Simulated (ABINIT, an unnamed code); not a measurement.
# Excitons of Rb2H6Pt (Fm-3m): kernels and approximations, part 3 of 3

Aim: the absorption spectrum of Rb2H6Pt (Fm-3m) with electron-hole interaction, and what each part of the kernel does.

ABINIT 10.8.3 and the unnamed code; LDA and many-body steps on it, plane waves. Known limits of the many-body steps: not at the basis limit; no spin polarisation; d states lean on the start; no spin-orbit coupling; coarse k mesh; bindings not settled in the k mesh.

So far. Step 8 (Dielectric constant by perturbation theory): The field response gives a mean ε∞ of 2.81, which the model screening below takes as its input. Step 10 (Empty states on the mesh, 4×4×4 mesh, 42 bands): On this mesh the gap is 3.817 eV.

## (12) Empty states on the mesh, 4×4×4 mesh, 42 bands

This step: DFT, LDA, plane waves, norm-conserving pseudopotentials.

Contents of run.abi:

```
acell 3*1.0 Angstrom
rprim 
  0.000000000000 4.260795920000 4.260795920000
  4.260795920000 0.000000000000 4.260795920000
  4.260795920000 4.260795920000 0.000000000000
ntypat 3
znucl 37 1 78
natom 9
typat 1 1 2 2 2 2 2 2 3
xred 
  0.750000000000 0.750000000000 0.750000000000
  0.250000000000 0.250000000000 0.250000000000
  0.807305340000 0.807305340000 0.192694660000
  0.192694660000 0.807305340000 0.192694660000
  0.807305340000 0.192694660000 0.192694660000
  0.192694660000 0.192694660000 0.807305340000
  0.807305340000 0.192694660000 0.807305340000
  0.192694660000 0.807305340000 0.807305340000
  0.000000000000 0.000000000000 0.000000000000
pp_dirpath "pseudos"
pseudos "Rb.upf, H.upf, Pt.upf"
ecut 34
ngkpt 4 4 4
nshiftk 1
shiftk 0.11 0.21 0.31
kptopt 3
chksymbreak 0
iscf -2
irdden 1
istwfk *1
nband 42
nbdbuf 4
tolwfr 1e-09
nstep 60
prtvol 0
indata_prefix "in"
outdata_prefix "out"
tmpdata_prefix "tmp"
```

Command:

```
> OMP_NUM_THREADS=1 mpirun -n 4 abinit run.abi > log
```

Numbers of over 12 decimals in the logs are rounded to 6 here.

The log of the run:

```text
.Version 10.8.3 of ABINIT. v10.8.2 released Aug 2026.

 Symmetries : space group Fm -3 m (#225); Bravais cF (face-center cubic)
[... echo of the input left out ...]
== DATASET  1 ==================================================================
-   mpi_nproc: 4, omp_nthreads: 1 (-1 if OMP is not activated)

--- !DatasetInfo
iteration_state: {dtset: 1, }
dimensions: {natom: 9, nkpt: 64, mband: 42, nsppol: 1, nspinor: 1, nspden: 1, mpw: 9905, }
cutoff_energies: {ecut:  34.0, pawecutdg:  -1.0, }
[...]
0.27579    0.27958    0.28207    0.28581    0.29090    0.29210    0.32832    0.33308
   0.35536    0.35595    0.35747    0.36974    0.37307    0.37491    0.38528    0.39485
   0.40997    0.41313
 prteigrs : prtvol=0 or 1, do not print more k-points.

== END DATASET(S) ==============================================================
================================================================================

 -outvars: echo values of variables after computation  --------
            nband          42
             nkpt          64
          spgroup         225
 [... the other variables as echoed above ...]

 Calculation completed.
```

This step gave:

* gap: 3.817 eV
* k of the valence top: -0.4725, -0.4475, 0.0775
* k of the conduction bottom: -0.4725, -0.4475, 0.0775
* least direct gap: 3.817 eV
* k points computed: 64
* lowest point of the top converged band, above the valence top: 11.18 eV

On this mesh the gap is 3.817 eV.

## (13) Denser, shifted k mesh (4×4×4)

This step: Bethe-Salpeter equation on LDA with a scissors shift, plane waves, norm-conserving pseudopotentials.

Changes to run.abi since step 12:

```diff
@@ -27,10 +27,23 @@
 chksymbreak 0
-iscf -2
+istwfk *1
+occopt 1
+irdwfk 1
+optdriver 99
+bs_calctype 1
+mbpt_sciss 2.273 eV
+bs_loband 13
+nband 30
+bs_exchange_term 1
+bs_coulomb_term 21
+bs_coupling 0
+bs_algorithm 2
+bs_freq_mesh 0 12 0.1 eV
+zcut 0.15 eV
+ecuteps 3
+ecutwfn 17
+inclvkb 2
+mdf_epsinf 2.81
 irdden 1
-istwfk *1
-nband 42
-nbdbuf 4
-tolwfr 1e-09
-nstep 60
-prtvol 0
+bs_haydock_niter 300
+bs_haydock_tol -0.02 0
 indata_prefix "in"
```

The log of the run:

```text
.Version 10.8.3 of ABINIT. v10.8.2 released Aug 2026.

 Symmetries : space group Fm -3 m (#225); Bravais cF (face-center cubic)
[... echo of the input left out ...]
== DATASET  1 ==================================================================
-   mpi_nproc: 4, omp_nthreads: 1 (-1 if OMP is not activated)

--- !DatasetInfo
iteration_state: {dtset: 1, }
dimensions: {natom: 9, nkpt: 64, mband: 30, nsppol: 1, nspinor: 1, nspden: 1, mpw: 3522, }
cutoff_energies: {ecut:  17.0, pawecutdg:  -1.0, }
[...]
0.1000   2.6491   0.0015   2.1938   0.0005   2.3763   0.0009
   0.2000   2.6506   0.0030   2.1944   0.0011   2.3772   0.0017
[...]
0.8000   2.6815   0.0127   2.2051   0.0044   2.3947   0.0071
   0.9000   2.6906   0.0145   2.2082   0.0049   2.3997   0.0081

== END DATASET(S) ==============================================================
================================================================================

 -outvars: echo values of variables after computation  --------
           etotal      0.0000000000E+00
            nband          30
             nkpt          64
          spgroup         225
 [... the other variables as echoed above ...]

 Calculation completed.
```

This step gave:

```
direct gap of the transition levels : 6.090 eV
transitions in the window           : 5184
Coulomb term of one mesh cell       : 0.6783 eV
```

## (14) Window without empty bands

Changes to run.abi since step 13:

```diff
@@ -22,6 +22,6 @@
 ecut 34
-ngkpt 4 4 4
+ngkpt 2 2 2
 nshiftk 1
-shiftk 0.11 0.21 0.31
-kptopt 3
+shiftk 0 0 0
+kptopt 1
 chksymbreak 0
@@ -33,17 +33,14 @@
 mbpt_sciss 2.273 eV
-bs_loband 13
-nband 30
+bs_loband 16
+nband 21
 bs_exchange_term 1
-bs_coulomb_term 21
+bs_coulomb_term 11
 bs_coupling 0
-bs_algorithm 2
-bs_freq_mesh 0 12 0.1 eV
+bs_algorithm 1
+bs_freq_mesh 0 9 0.05 eV
 zcut 0.15 eV
-ecuteps 3
+ecuteps 3.6
 ecutwfn 17
 inclvkb 2
-mdf_epsinf 2.81
-irdden 1
-bs_haydock_niter 300
-bs_haydock_tol -0.02 0
+irdscr 1
 indata_prefix "in"
```

The log of the run:

```text
.Version 10.8.3 of ABINIT. v10.8.2 released Aug 2026.

 Symmetries : space group Fm -3 m (#225); Bravais cF (face-center cubic)
================================================================================
 Values of the parameters that define the memory need of the present run
     intxc =       0    ionmov =       0      iscf =       7    lmnmax =       8
     lnmax =       8     mgfft =      45  mpssoang =       4    mqgrid =    3001
     natom =       9  nloc_mem =       1    nspden =       1   nspinor =       1
    nsppol =       1      nsym =      48    n1xccc =    2501    ntypat =       3
    occopt =       1   xclevel =       1
-    mband =          21        mffmem =           1         mkmem =           1
       mpw =        3498          nfft =       91125          nkpt =           3
================================================================================
  Rough estimation (10% accuracy) of disk space for files :
================================================================================

--------------------------------------------------------------------------------
------------- Echo of variables that govern the present computation ------------
--------------------------------------------------------------------------------
 -outvars: echo values of preprocessed input variables --------
            acell      1.8897261259E+00  1.8897261259E+00  1.8897261259E+00 Bohr

     bs_algorithm           1
     bs_freq_mesh      0.00000000E+00  3.30743900E-01  1.83746611E-03 Hartree
        bs_loband          16
      chksymbreak           0
             ecut      1.70000000E+01 Hartree
          ecuteps      3.60000000E+00 Hartree
          ecutwfn      1.70000000E+01 Hartree
-          fftalg         312
           irdscr           1
[...]
12 -1012 1 -1 1180                            pspcod,pspxc,lmax,lloc,mmax
     nproj     2     1     0     0
  pspatm : epsatm=    0.35439867
         --- l  ekb(1:nproj) -->
[...]
1   -0.275071
 pspatm: atomic psp has been read  and splines computed

- Pt Generated using ONCVPSP code by D. R. Hamann
- 78.00000  18.00000  180309                  znucl, zion, pspdat
12 -1012 3 -1 1340                            pspcod,pspxc,lmax,lloc,mmax
     nproj     2     2     2     2
  pspatm : epsatm=   26.53268550
         --- l  ekb(1:nproj) -->
[...]
2    2.335004    0.351029
             3    3.521301    0.381839
 pspatm: atomic psp has been read  and splines computed

   4.09588146E+03                                ecore*ucvol(ha*bohr**3)
--------------------------------------------------------------------------------

 ==== K-mesh for the wavefunctions ====
 Number of points in the irreducible wedge :     3
 Reduced coordinates and weights :

     1)     0.00000000E+00  0.00000000E+00  0.00000000E+00       0.12500
     2)     5.00000000E-01  0.00000000E+00  0.00000000E+00       0.50000
     3)     5.00000000E-01  5.00000000E-01  0.00000000E+00       0.37500

 Together with 48 symmetry operations and time-reversal symmetry
 yields     8 points in the full Brillouin Zone.

 ==== Q-mesh for the screening function ====
 Number of points in the irreducible wedge :     3
 Reduced coordinates and weights :

     1)     0.00000000E+00  0.00000000E+00  0.00000000E+00       0.12500
     2)     5.00000000E-01  0.00000000E+00  0.00000000E+00       0.50000
     3)     5.00000000E-01  5.00000000E-01  0.00000000E+00       0.37500

 Together with 48 symmetry operations and time-reversal symmetry
 yields     8 points in the full Brillouin Zone.

--- !ERROR
message: |
    BSp%nbnds cannot be smaller than homo
    while BSp%nbnds = 21 and Dtset%nelect =    42.00

--- !ERROR
message: |
    BSp%nbnds cannot be smaller than homo
    while BSp%nbnds = 21 and Dtset%nelect =    42.00

--- from the log ---
BSp%nbnds cannot be smaller than homo
    while BSp%nbnds = 21 and Dtset%nelect =    42.00
```

The run stopped with an error.

The program's words: BSp%nbnds cannot be smaller than homo while BSp%nbnds = 21 and Dtset%nelect =    42.00

The fault put into this input: window without empty bands.

## (15) The runs together

```
                           run   mesh  transitions  broadening (eV)  direct gap (eV)  lowest state (eV)  binding (eV)  mesh cell's term (eV)  tallest peak (eV)  height
                      excitons  2×2×2          648             0.15            6.056              4.778         1.278                  1.358               6.60    5.94
    triplet (no exchange term)  2×2×2          192             0.15            6.056              4.589         1.467                  1.358                  -       -
           beyond Tamm-Dancoff  2×2×2          192             0.15            6.056              4.780         1.276                  1.358               6.60    5.24
               model screening  2×2×2          648             0.15            6.056                  -             -                  1.357               6.60    6.07
denser, shifted k mesh (4×4×4)  4×4×4         5184             0.15            6.090                  -             -                  0.678               7.50    4.66
denser, shifted k mesh (4×4×4)  4×4×4         5184             0.15            6.090                  -             -                  0.678               7.50    4.66
```

## (16) Results

```json
{
 "excitons": "lowest state 4.778 eV (not settled in the k mesh)",
 "triplet (no exchange term)": "lowest state 4.589 eV (not settled in the k mesh)",
 "beyond Tamm-Dancoff": "lowest state 4.780 eV (not settled in the k mesh)",
 "model screening": "tallest peak 6.6 eV",
 "denser, shifted k mesh (4×4×4)": "tallest peak 7.5 eV"
}
```

What this shows: On the 2×2×2 mesh the lowest exciton lies at 4.778 eV, 1.278 eV below the direct gap; one cell of the mesh carries a screened Coulomb term of 1.36 eV, so this binding is not shown settled. That state is dark or weak; the first strong one lies at 4.845 eV. Bindings below are those of the lowest state. Triplet (no exchange term), against «excitons (2×2×2)»: the lowest state moves by −0.190 eV (keys changed: bs_loband, nband, bs_exchange_term and bs_freq_mesh). Triplets are dark. Beyond Tamm-Dancoff, against «excitons (2×2×2)»: the lowest state stays within 0.01 eV (keys changed: bs_loband, nband, bs_coupling and bs_freq_mesh). Model screening, against «excitons (2×2×2)»: the tallest peak stays (keys changed: bs_coulomb_term, bs_algorithm, irdscr, mdf_epsinf, irdden, bs_haydock_niter and bs_haydock_tol). Denser, shifted k mesh (4×4×4), against «model screening (2×2×2)»: the tallest peak goes from 6.60 eV to 7.50 eV (keys changed: ngkpt, shiftk, kptopt and ecuteps). Denser, shifted k mesh (4×4×4), against «denser, shifted k mesh (4×4×4)»: the tallest peak stays. For «beyond Tamm-Dancoff» the program prints the energy to 0.01 eV alone, so further digits and smaller shifts mean nothing. A rigid shift treats all transitions alike. In the G0W0 table the openings from the upper filled bands to the empty bands at the same k run from +2.20 to +2.82 eV (median +2.52), where the shift is +2.27 eV, so peaks stand off by such differences. Lines within a few meV of each other can be one level split by numerical noise, or distinct levels. Screening is static and electronic alone, and only transitions inside the band window count. The 2×2×2 mesh is coarse for this cell, which bears on the long-range parts of exchange and screening. The runs have no spin polarisation. For a closed low-spin shell that is the natural state; where a d or f shell is open it is a constraint, and the gap is then not the crystal's own. With d states at the gap, one-shot GW leans hard on its start. The many-body steps are scalar-relativistic: spin-orbit coupling is not in them.

[Paths, hosts, dates, memory and timing lines, banners, echoed tables and standing remarks are left out of the program output.]

[Logs are printed without paths, hosts, clocks, repeated set-up lines and the standing remarks that a program may print on its own settings, such as how far it seeks lower states.]

[Runs of the session that timed out or met a known fault of the program may be left out.]

[Hosts, paths, dates, database ids (printed as entryN), source tags and the programs' standing remarks are cut or masked in the printed files.]

[G0W0 gaps are taken among the corrected bands and points alone; a level outside them can change the order at an edge.]

[Where the unnamed code stands beside ABINIT at settings called matched, ABINIT's density can come from a denser mesh and the files from another edition; pairs whose starting gaps differed by over 0.03 eV were left out, so agreement reads better than it is.]
